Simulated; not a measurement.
# Charge state 0 of Mg_Sr in SrO (Fm-3m)

Aim: the structure, spin and electronic states of Mg_Sr in SrO (Fm-3m) with charge 0. The model is a cell of 54 host atoms with 1 Sr taken out and 1 Mg put in.

Calculated with an electronic-structure code; plane-wave PAW DFT, r2SCAN; relaxation and single points of a defect supercell.

### 1. Starting point

The cell holds 54 atoms: 26 Sr, 27 O and 1 Mg. Its edges and angles: a = 10.947 Å, b = 10.947 Å, c = 10.947 Å, α = 60.0°, β = 60.0°, γ = 60.0°. It derives from SrO (space group Fm-3m). Nearest the centre at fractional (0.500, 0.500, 0.500): Mg27 at 0.00 Å, O30 at 2.58 Å, O36 at 2.58 Å, O52 at 2.58 Å, O48 at 2.58 Å, O46 at 2.58 Å, O34 at 2.58 Å, Sr11 at 3.65 Å.

Known beforehand: the electronic dielectric constant, 3.86, and the static one, 21.43, computed on the host (DFPT, PBEsol, on the r2SCAN cell), and a cell off the functional's own equilibrium shifts the ionic part.

The cell's shortest repeat is 10.9 Å.

### 2. Relaxation, r2SCAN

Each atom starts 0.05 Å or so off its site in a random direction: a symmetric start keeps its symmetry, and would miss off-centre moves and Jahn–Teller distortions. Forces are taken at one point at (¼, ¼, ¼).

q0.relax/input.yaml

```yaml
crystal:
  lattice:
    - [0.0, 7.74040792, 7.74040792]
    - [7.74040792, 0.0, 7.74040792]
    - [7.74040792, 7.74040792, 0.0]
  atoms:
    - { symbol: Sr, position: [0.16666667, 0.16666667, 0.16666667] }
    - { symbol: O, position: [0.0, 0.0, 0.0] }
    - { symbol: Sr, position: [0.16666667, 0.16666667, 0.5] }
    - { symbol: O, position: [0.0, 0.0, 0.33333333] }
    - { symbol: Sr, position: [0.16666667, 0.16666667, 0.83333333] }
    - { symbol: O, position: [0.0, 0.0, 0.66666667] }
    - { symbol: Sr, position: [0.16666667, 0.5, 0.16666667] }
    - { symbol: O, position: [0.0, 0.33333333, 0.0] }
    - { symbol: Sr, position: [0.16666667, 0.5, 0.5] }
    - { symbol: O, position: [0.0, 0.33333333, 0.33333333] }
    - { symbol: Sr, position: [0.16666667, 0.5, 0.83333333] }
    - { symbol: O, position: [0.0, 0.33333333, 0.66666667] }
    - { symbol: Sr, position: [0.16666667, 0.83333333, 0.16666667] }
    - { symbol: O, position: [0.0, 0.66666667, 0.0] }
    - { symbol: Sr, position: [0.16666667, 0.83333333, 0.5] }
    - { symbol: O, position: [0.0, 0.66666667, 0.33333333] }
    - { symbol: Sr, position: [0.16666667, 0.83333333, 0.83333333] }
    - { symbol: O, position: [0.0, 0.66666667, 0.66666667] }
    - { symbol: Sr, position: [0.5, 0.16666667, 0.16666667] }
    - { symbol: O, position: [0.33333333, 0.0, 0.0] }
    - { symbol: Sr, position: [0.5, 0.16666667, 0.5] }
    - { symbol: O, position: [0.33333333, 0.0, 0.33333333] }
    - { symbol: Sr, position: [0.5, 0.16666667, 0.83333333] }
    - { symbol: O, position: [0.33333333, 0.0, 0.66666667] }
    - { symbol: Sr, position: [0.5, 0.5, 0.16666667] }
    - { symbol: O, position: [0.33333333, 0.33333333, 0.0] }
    - { symbol: Mg, position: [0.5, 0.5, 0.5] }
    - { symbol: O, position: [0.33333333, 0.33333333, 0.33333333] }
    - { symbol: Sr, position: [0.5, 0.5, 0.83333333] }
    - { symbol: O, position: [0.33333333, 0.33333333, 0.66666667] }
    - { symbol: Sr, position: [0.5, 0.83333333, 0.16666667] }
    - { symbol: O, position: [0.33333333, 0.66666667, 0.0] }
    - { symbol: Sr, position: [0.5, 0.83333333, 0.5] }
    - { symbol: O, position: [0.33333333, 0.66666667, 0.33333333] }
    - { symbol: Sr, position: [0.5, 0.83333333, 0.83333333] }
    - { symbol: O, position: [0.33333333, 0.66666667, 0.66666667] }
    - { symbol: Sr, position: [0.83333333, 0.16666667, 0.16666667] }
    - { symbol: O, position: [0.66666667, 0.0, 0.0] }
    - { symbol: Sr, position: [0.83333333, 0.16666667, 0.5] }
    - { symbol: O, position: [0.66666667, 0.0, 0.33333333] }
    - { symbol: Sr, position: [0.83333333, 0.16666667, 0.83333333] }
    - { symbol: O, position: [0.66666667, 0.0, 0.66666667] }
    - { symbol: Sr, position: [0.83333333, 0.5, 0.16666667] }
    - { symbol: O, position: [0.66666667, 0.33333333, 0.0] }
    - { symbol: Sr, position: [0.83333333, 0.5, 0.5] }
    - { symbol: O, position: [0.66666667, 0.33333333, 0.33333333] }
    - { symbol: Sr, position: [0.83333333, 0.5, 0.83333333] }
    - { symbol: O, position: [0.66666667, 0.33333333, 0.66666667] }
    - { symbol: Sr, position: [0.83333333, 0.83333333, 0.16666667] }
    - { symbol: O, position: [0.66666667, 0.66666667, 0.0] }
    - { symbol: Sr, position: [0.83333333, 0.83333333, 0.5] }
    - { symbol: O, position: [0.66666667, 0.66666667, 0.33333333] }
    - { symbol: Sr, position: [0.83333333, 0.83333333, 0.83333333] }
    - { symbol: O, position: [0.66666667, 0.66666667, 0.66666667] }
  host:
    repeats: [3, 3, 3]
    atoms:
      - { symbol: Sr, position: [0.5, 0.5, 0.5] }
      - { symbol: O, position: [0.0, 0.0, 0.0] }
basis:
  ecutwfc: 500
  xc_grid: 2
hamiltonian:
  xc: r2scan
  pseudopotentials: { kind: paw, paw: { folder: soft_1 } }
kpoints:
  mp_grid: { grid: [1, 1, 1], shift: [0.25, 0.25, 0.25] }
scf:
  occupations: { method: fixed }
  max_iter: 80
output:
  forces: true
  charged_corrections:
    epsilon: 3.86
    static_epsilon: 21.43
    defect_position: [0.5, 0.5, 0.5]
relax:
  f_tol: 0.02
  max_steps: 80
  random_displacement: { amplitude: 0.05, seed: 1136 }
checkpoint:
  write: "../q0.relax.run"
  compress: false
  write_wavefunctions: true
  write_every: 100000
```

Started as:

```
> dft run input.yaml --threads 4 --pin off --max-ram 15073MiB --backend cpu --events-out ev --progress --plain --runs-dir out
```

Numbers of over 12 decimals in the logs are rounded to 6 here.

Log:

```text
[... repeated set-up lines and file paths are left out, and long positions are rounded to six places ...]
Engine: dft, aarch64-unknown-linux-gnu
Pseudopotentials: kind: paw
Pseudopotential: Sr, paw, valence charge 10, recommended cutoff 500 eV (meta_gga), soft_1/Sr.paw
Pseudopotential: O, paw, valence charge 6, recommended cutoff 500 eV (meta_gga), soft_1/O.paw
Pseudopotential: Mg, paw, valence charge 10, recommended cutoff 500 eV (meta_gga), soft_1/Mg.paw
Functional definition: r2SCAN
  parameter k0 = 0.174
  parameter k1 = 0.065
  parameter a1 = 4.9479
  exchange = r2scan_x(k0 = k0, k1 = k1, a1 = a1)
  correlation = r2scan_c
Crystal: 54 atoms, lattice volume = 927.516 Å³
Basis set: ecut = 500 eV, 23505 PW (Γ), exchange–correlation on 160×160×160 points (8 copies of the dense FFT grid, shifted against one another)
Bands: 270, of which v1, the nominal top of the filled ones, is band 216 counted from 1 (215 counted from 0)
Symmetry: 1 space group operations
k-points: 1
Non-local potential: Sr, projectors of the file, l = 0: 3, l = 1: 2, l = 2: 2
Non-local potential: O, projectors of the file, l = 0: 2, l = 1: 2, l = 2: 1
Non-local potential: Mg, projectors of the file, l = 0: 3, l = 1: 2, l = 2: 1
PAW form: soft (Blöchl's): semilocal exchange-correlation on the pseudo side does not see the compensation charge
PAW frozen core: Sr, regenerated for the run's functional (the file was generated under x = pbe(κ = 0.804, μ = 0.219515), c = pbe(β = 0.066725))
PAW frozen core: O, regenerated for the run's functional (the file was generated under x = pbe(κ = 0.804, μ = 0.219515), c = pbe(β = 0.066725))
PAW frozen core: Mg, regenerated for the run's functional (the file was generated under x = pbe(κ = 0.804, μ = 0.219515), c = pbe(β = 0.066725))
PAW one-centre angular grid: Sr, 302 points (default); XC on 160 Gauss nodes
PAW one-centre angular grid: O, 302 points (default); XC on 160 Gauss nodes
PAW one-centre angular grid: Mg, 302 points (default); XC on 224 Gauss nodes
Initial density: superposition of atomic densities (chi_scale 0.1, normalization cell, long waves kept (reshape's long-wave potential 0.12 eV rms))
Initial wavefunctions: pseudopotential atomic-orbital guess
Functional: x = r2scan, c = r2scan; τ floored in thin density (d = 2e-4 eV/Å³)
SCF iter   1: F=—  HF=-109801.162217 eV  |F-HF|=—  |Δ(HF+E_count)|=         —  Δρ=7.44e-2  dr2=4.49e1  dr2_τ=1.87e0  ethr=3.10e-3  ⟨swp⟩=15.0  Hψ=1526  notcnv=0  defer=54
preconditioner: auto → Resta (q_TF=auto, 2.402 Å⁻¹)  ε∞=3.1  [insulator: Δε(μ)=2.669 eV  Ē_g=16.044 eV  n_scr=228 (ndim 8)  ℏωp=23.5 eV  f_vac=0.000  ε∞_Penn≈3.1]
SCF iter   2: F=—  HF=-109799.177076 eV  |F-HF|=—  |Δ(HF+E_count)|=    1.99e0  Δρ=3.04e-2  dr2=1.14e1  dr2_τ=1.37e0  ethr=3.10e-3  ⟨swp⟩=3.0  Hψ=515  notcnv=0  defer=51
SCF iter   3: F=—  HF=-109798.723677 eV  |F-HF|=—  |Δ(HF+E_count)|=   4.53e-1  Δρ=1.60e-2  dr2=2.76e0  dr2_τ=1.47e-1  ethr=2.64e-3  ⟨swp⟩=2.0  Hψ=362  notcnv=0  defer=50
SCF iter   4: F=—  HF=-109799.462158 eV  |F-HF|=—  |Δ(HF+E_count)|=   7.38e-1  Δρ=5.53e-3  dr2=2.85e-1  dr2_τ=2.16e-2  ethr=6.40e-4  ⟨swp⟩=6.0  Hψ=441  notcnv=0  defer=52
SCF iter   5: F=—  HF=-109799.492014 eV  |F-HF|=—  |Δ(HF+E_count)|=   2.99e-2  Δρ=3.17e-3  dr2=8.02e-2  dr2_τ=9.50e-3  ethr=6.60e-5  ⟨swp⟩=5.0  Hψ=462  notcnv=0  defer=52
SCF iter   6: F=—  HF=-109799.478826 eV  |F-HF|=—  |Δ(HF+E_count)|=   1.32e-2  Δρ=4.64e-4  dr2=1.30e-3  dr2_τ=1.49e-4  ethr=1.86e-5  ⟨swp⟩=4.0  Hψ=390  notcnv=0  defer=52
SCF iter   7: F=—  HF=-109799.481638 eV  |F-HF|=—  |Δ(HF+E_count)|=   2.81e-3  Δρ=1.52e-4  dr2=1.68e-4  dr2_τ=1.87e-5  ethr=3.01e-7  ⟨swp⟩=2.0  Hψ=488  notcnv=0  defer=52
SCF iter   8: F=—  HF=-109799.481642 eV  |F-HF|=—  |Δ(HF+E_count)|=   4.00e-6  Δρ=7.16e-5  dr2=3.96e-5  dr2_τ=4.79e-6  ethr=3.89e-8  ⟨swp⟩=2.0  Hψ=403  notcnv=0  defer=52
SCF iter   9: F=-109799.481638 eV  HF=-109799.481639 eV  |F-HF|=2.75e-7  |Δ(HF+E_count)|=   3.09e-6  Δρ=1.30e-5  dr2=1.45e-6  dr2_τ=9.11e-8  ethr=2.31e-9  ⟨swp⟩=5.0  Hψ=998  notcnv=0
SCF 1 converged in 9 iterations: F = -109799.481638 eV  dr2 = 1.45e-6
  greatest PAW one-centre occupation: 1.000 electrons in one spin orbital (limit 2), on the Mg atom at site 26 (counted from 0), in its partial waves of l = 0
relax step   1: F+E_penalty+E_count = -109799.48163844 eV  Δ(F+E_penalty+E_count) = +0.000e0 eV  max|allowed force component| = 8.654e-1 eV/Å  Δτ_max = 0.0000 Å  (9 SCF iters, dr2 threshold 1.00e-5 eV, accepted)
[... the SCF cycles and remarks between the steps are left out from here to the last step ...]
relax step   2: F+E_penalty+E_count = -109799.58485105 eV  Δ(F+E_penalty+E_count) = -1.032e-1 eV  max|allowed force component| = 9.815e-1 eV/Å  Δτ_max = 0.1949 Å  (7 SCF iters, dr2 threshold 4.68e-5 eV, accepted)
relax step   3: F+E_penalty+E_count = -109800.30694530 eV  Δ(F+E_penalty+E_count) = -7.221e-1 eV  max|allowed force component| = 6.818e-2 eV/Å  Δτ_max = 0.0951 Å  (6 SCF iters, dr2 threshold 6.02e-5 eV, accepted)
relax step   4: F+E_penalty+E_count = -109800.31148649 eV  Δ(F+E_penalty+E_count) = -4.541e-3 eV  max|allowed force component| = 6.938e-2 eV/Å  Δτ_max = 0.0292 Å  (7 SCF iters, accepted)
relax step   5: F+E_penalty+E_count = -109800.31555812 eV  Δ(F+E_penalty+E_count) = -4.072e-3 eV  max|allowed force component| = 8.011e-2 eV/Å  Δτ_max = 0.0218 Å  (6 SCF iters, accepted)
relax step   6: F+E_penalty+E_count = -109800.32633550 eV  Δ(F+E_penalty+E_count) = -1.078e-2 eV  max|allowed force component| = 9.221e-2 eV/Å  Δτ_max = 0.0474 Å  (5 SCF iters, dr2 threshold 6.42e-6 eV, accepted)
relax step   7: F+E_penalty+E_count = -109800.33362587 eV  Δ(F+E_penalty+E_count) = -7.290e-3 eV  max|allowed force component| = 1.153e-1 eV/Å  Δτ_max = 0.0239 Å  (5 SCF iters, dr2 threshold 8.50e-6 eV, accepted)
relax step   8: F+E_penalty+E_count = -109800.38335374 eV  Δ(F+E_penalty+E_count) = -4.973e-2 eV  max|allowed force component| = 2.636e-1 eV/Å  Δτ_max = 0.1955 Å  (7 SCF iters, dr2 threshold 1.33e-5 eV, accepted)
relax step   9: F+E_penalty+E_count = -109800.40084952 eV  Δ(F+E_penalty+E_count) = -1.750e-2 eV  max|allowed force component| = 1.139e-1 eV/Å  Δτ_max = 0.0743 Å  (5 SCF iters, dr2 threshold 6.95e-5 eV, accepted)
relax step  10: F+E_penalty+E_count = -109800.40973323 eV  Δ(F+E_penalty+E_count) = -8.884e-3 eV  max|allowed force component| = 7.252e-3 eV/Å  Δτ_max = 0.0515 Å  (6 SCF iters, dr2 threshold 2.42e-6 eV, accepted)
iter 1 solved again at ethr=1.69e-10 eV; its pass at ethr=3.10e-3 eV (dr2=7.31e-7 eV) is discarded
SCF iter   1: F=—  HF=-109800.409733 eV  |F-HF|=—  |Δ(HF+E_count)|=         —  Δρ=1.04e-5  dr2=7.32e-7  dr2_τ=8.76e-8  ethr=1.69e-10  ⟨swp⟩=1.0  Hψ=656  notcnv=0  defer=50
SCF iter   2: F=—  HF=-109800.409734 eV  |F-HF|=—  |Δ(HF+E_count)|=   6.69e-8  Δρ=4.63e-6  dr2=1.30e-7  dr2_τ=2.92e-8  ethr=1.69e-10  ⟨swp⟩=2.0  Hψ=398  notcnv=0  defer=50
SCF iter   3: F=-109800.409734 eV  HF=-109800.409734 eV  |F-HF|=4.12e-8  |Δ(HF+E_count)|=   5.04e-8  Δρ=2.48e-6  dr2=3.98e-8  dr2_τ=3.67e-9  ethr=2.31e-11  ⟨swp⟩=4.0  Hψ=709  notcnv=0
SCF 11 converged in 3 iterations: F = -109800.409734 eV  dr2 = 3.98e-8
relax step  11: F+E_penalty+E_count = -109800.40973360 eV  Δ(F+E_penalty+E_count) = -3.678e-7 eV  max|allowed force component| = 6.933e-3 eV/Å  Δτ_max = 0.0000 Å  (3 SCF iters, accepted)
NSCF: frozen V_eff on 1 k-points
the band table was solved once a step of the walk had ended and its energy, with any forces and stress, was formed, with the checks that follow a solve (1418 applications of the Hamiltonian). They found nothing against the state; [...]
iter 1 solved again at ethr=9.23e-12 eV; its pass at ethr=3.10e-3 eV (dr2=3.99e-8 eV) is discarded
SCF iter   1: F=—  HF=-109800.409734 eV  |F-HF|=—  |Δ(HF+E_count)|=         —  Δρ=2.48e-6  dr2=3.98e-8  dr2_τ=3.67e-9  ethr=9.23e-12  ⟨swp⟩=1.0  Hψ=751  notcnv=0
SCF iter   2: F=-109800.409734 eV  HF=-109800.409734 eV  |F-HF|=1.71e-8  |Δ(HF+E_count)|=   2.87e-8  Δρ=1.52e-6  dr2=1.67e-8  dr2_τ=1.13e-9  ethr=9.22e-12  ⟨swp⟩=3.0  Hψ=706  notcnv=0
SCF 12 converged in 2 iterations: F = -109800.409734 eV  dr2 = 1.67e-8
NSCF: frozen V_eff on 1 k-points
the band table was solved once a step of the walk had ended and its energy, with any forces and stress, was formed, with the checks that follow a solve (955 applications of the Hamiltonian). They found nothing against the state; [...]
SCF converged after 2 iterations
Free energy (F): -109800.409734 eV
Harris-Foulkes:  -109800.409734 eV  (|F-HF|=1.71e-8)
Internal energy: -109800.409734 eV  (E = F + TS)
E sigma→0 (E₀):  -109800.409734 eV
Fermi energy:    7.257261 eV
--- Per-component energies (eV) ---
  E_band       = -2258.217226
  E_kinetic    = 10778.377502
  E_local      = -25288.206614  (includes V_loc(G=0)·N_el)
  E_nonlocal   = 7636.933953
  E_hartree    = 6947.695019
  E_xc         = -6284.898717
  E_vxc        = -7308.588282  (∫ρ·V_xc dr)
  E_paw        = -75252.640075  (= ΣΔE_a)
  E_vpaw       = -2392.893952  (= ΣTr[D̂ρ^β])
  E_aug_tail   = 0.007347  (compensation charges beyond the density's cutoff)
  E_vtau       = 420.763080  (kinetic-family band-sum trace: ∫τ·v_τ [+ j·A + Jᵃ·Aᵃ] dr)
  E_ewald      = -28332.992591
  E_core_change = -4.685560  (= ΣΔE_core)
  E_smearing   = -0.000000  (= −TS)
  E_closure    = 0.000000  (closes the sum)
  Σ components = -109800.409734   (vs F -109800.409734, Δ=0.00e0)
--- Forces (eV/Å), atoms counted from 1 ---
  atom   1  Sr    -0.00036686     0.00043969     0.00058194
  atom   2  O      0.00123815     0.00272134    -0.00070113
  [... 6 atoms left out ...]
  atom   9  Sr     0.00006635    -0.00041242    -0.00027326
  [... 1 atom left out ...]
  atom  11  Sr    -0.00199115     0.00019430     0.00204347
  [... 3 atoms left out ...]
  atom  15  Sr    -0.00032669    -0.00269810    -0.00110876
  [... 11 atoms left out ...]
  atom  27  Mg    -0.00319097    -0.00710540     0.00029567
  [... 2 atoms left out ...]
  atom  30  O     -0.00000533     0.00024188     0.00630425
  [... 3 atoms left out ...]
  atom  34  O      0.00324122    -0.00114875     0.00047581
  [... 1 atom left out ...]
  atom  36  O     -0.00502948     0.00256572     0.00122927
  [... 9 atoms left out ...]
  atom  46  O      0.00183080     0.00219315    -0.00041253
  [... 1 atom left out ...]
  atom  48  O      0.00281486     0.00190436    -0.00097433
  [... 3 atoms left out ...]
  atom  52  O      0.00201370     0.00092850    -0.00441171
  [... 2 atoms left out ...]
  max |Σ_I F_I| component: 1.36e-2 eV/Å
--- Band table (eV) ---
  k-point 0: bands = ["-69.0268", "-34.1768", "-34.0993", "-34.0989", [... 262 left out ...] "15.3179", "15.3370", "15.4304", "15.4365"]
--- Relaxed structure (11 steps of the walk, 11 accepted, 0 SCFs on fresh bases) ---
  F+E_penalty+E_count = -109800.40973360 eV   max|allowed force component| = 6.933e-3 eV/Å
  atoms:
    - { symbol: Sr, position: [0.166803, 0.166944, 0.166607] }
    - { symbol: O, position: [-0.002913, -0.002490, 0.007950] }
    [... 6 atoms left out ...]
    - { symbol: Sr, position: [0.171075, 0.497451, 0.501879] }
    [... 1 atom left out ...]
    - { symbol: Sr, position: [0.173155, 0.500196, 0.826435] }
    [... 3 atoms left out ...]
    - { symbol: Sr, position: [0.171084, 0.829597, 0.501837] }
    [... 11 atoms left out ...]
    - { symbol: Mg, position: [0.517257, 0.516728, 0.449514] }
    [... 2 atoms left out ...]
    - { symbol: O, position: [0.328792, 0.328942, 0.670895] }
    [... 3 atoms left out ...]
    - { symbol: O, position: [0.353344, 0.649636, 0.347474] }
    [... 1 atom left out ...]
    - { symbol: O, position: [0.328952, 0.671249, 0.670783] }
    [... 9 atoms left out ...]
    - { symbol: O, position: [0.649865, 0.353171, 0.347193] }
    [... 1 atom left out ...]
    - { symbol: O, position: [0.670618, 0.329667, 0.670175] }
    [... 3 atoms left out ...]
    - { symbol: O, position: [0.649932, 0.649954, 0.347047] }
    [... 2 atoms left out ...]
```

Wall time 3.5 min (4 threads of Arm Neoverse V1, shared host); peak memory 2.2 GiB.

The steps of the relaxation:

| step | energy less that of the first step (eV) | largest force component (eV/Å) |
| --- | --- | --- |
| 1 | 0.0000 | 0.8654 |
| 2 | -0.1032 | 0.9815 |
| 3 | -0.8253 | 0.0682 |
| 4 | -0.8298 | 0.0694 |
| 5 | -0.8339 | 0.0801 |
| 6 | -0.8447 | 0.0922 |
| 7 | -0.8520 | 0.1153 |
| 8 | -0.9017 | 0.2636 |
| 9 | -0.9192 | 0.1139 |
| 10 | -0.9281 | 0.0073 |
| 11 | -0.9281 | 0.0069 |

The atoms that moved most (Å, from the sites as typed, ahead of the random displacement, the mean shift of all atoms taken out):

| atom | dx | dy | dz | length |
| --- | --- | --- | --- | --- |
| Mg27 | -0.263 | -0.257 | 0.264 | 0.453 |
| O34 | -0.024 | 0.264 | 0.024 | 0.266 |
| O46 | 0.259 | -0.023 | 0.025 | 0.261 |
| O52 | -0.025 | -0.024 | -0.258 | 0.260 |
| Sr23 | -0.004 | -0.054 | 0.053 | 0.076 |
| Sr29 | -0.053 | -0.054 | 0.004 | 0.076 |
| Sr11 | -0.054 | -0.003 | 0.053 | 0.075 |
| O2 | 0.041 | 0.039 | -0.040 | 0.069 |

The largest force component ends at 0.0069 eV/Å, within the tolerance of 0.02 eV/Å. The energy fell by 0.93 eV, counted from the randomly displaced start.

Neighbours of Mg27 at the end:

| atom | distance (Å) |
| --- | --- |
| O52 | 2.085 |
| O46 | 2.085 |
| O34 | 2.086 |
| O48 | 2.918 |
| O36 | 2.932 |
| O30 | 2.935 |
| Sr43 | 3.309 |
| Sr31 | 3.312 |
| Sr25 | 3.313 |

(Continued in part 2 of 2.)

[Logs are printed without paths, hosts, clocks, repeated set-up lines and the standing remarks that a program may print on its own settings, such as how far it seeks lower states.]

[Hosts, paths, dates, database ids (printed as entryN), source tags and the programs' standing remarks are cut or masked in the printed files.]

[A defect's name tells the site on which it was built; relaxed atoms can leave that site.]

[For some hosts the program warned that the k-mesh of the response run may be too coarse for force constants and the static dielectric constant; such warnings are not shown here.]
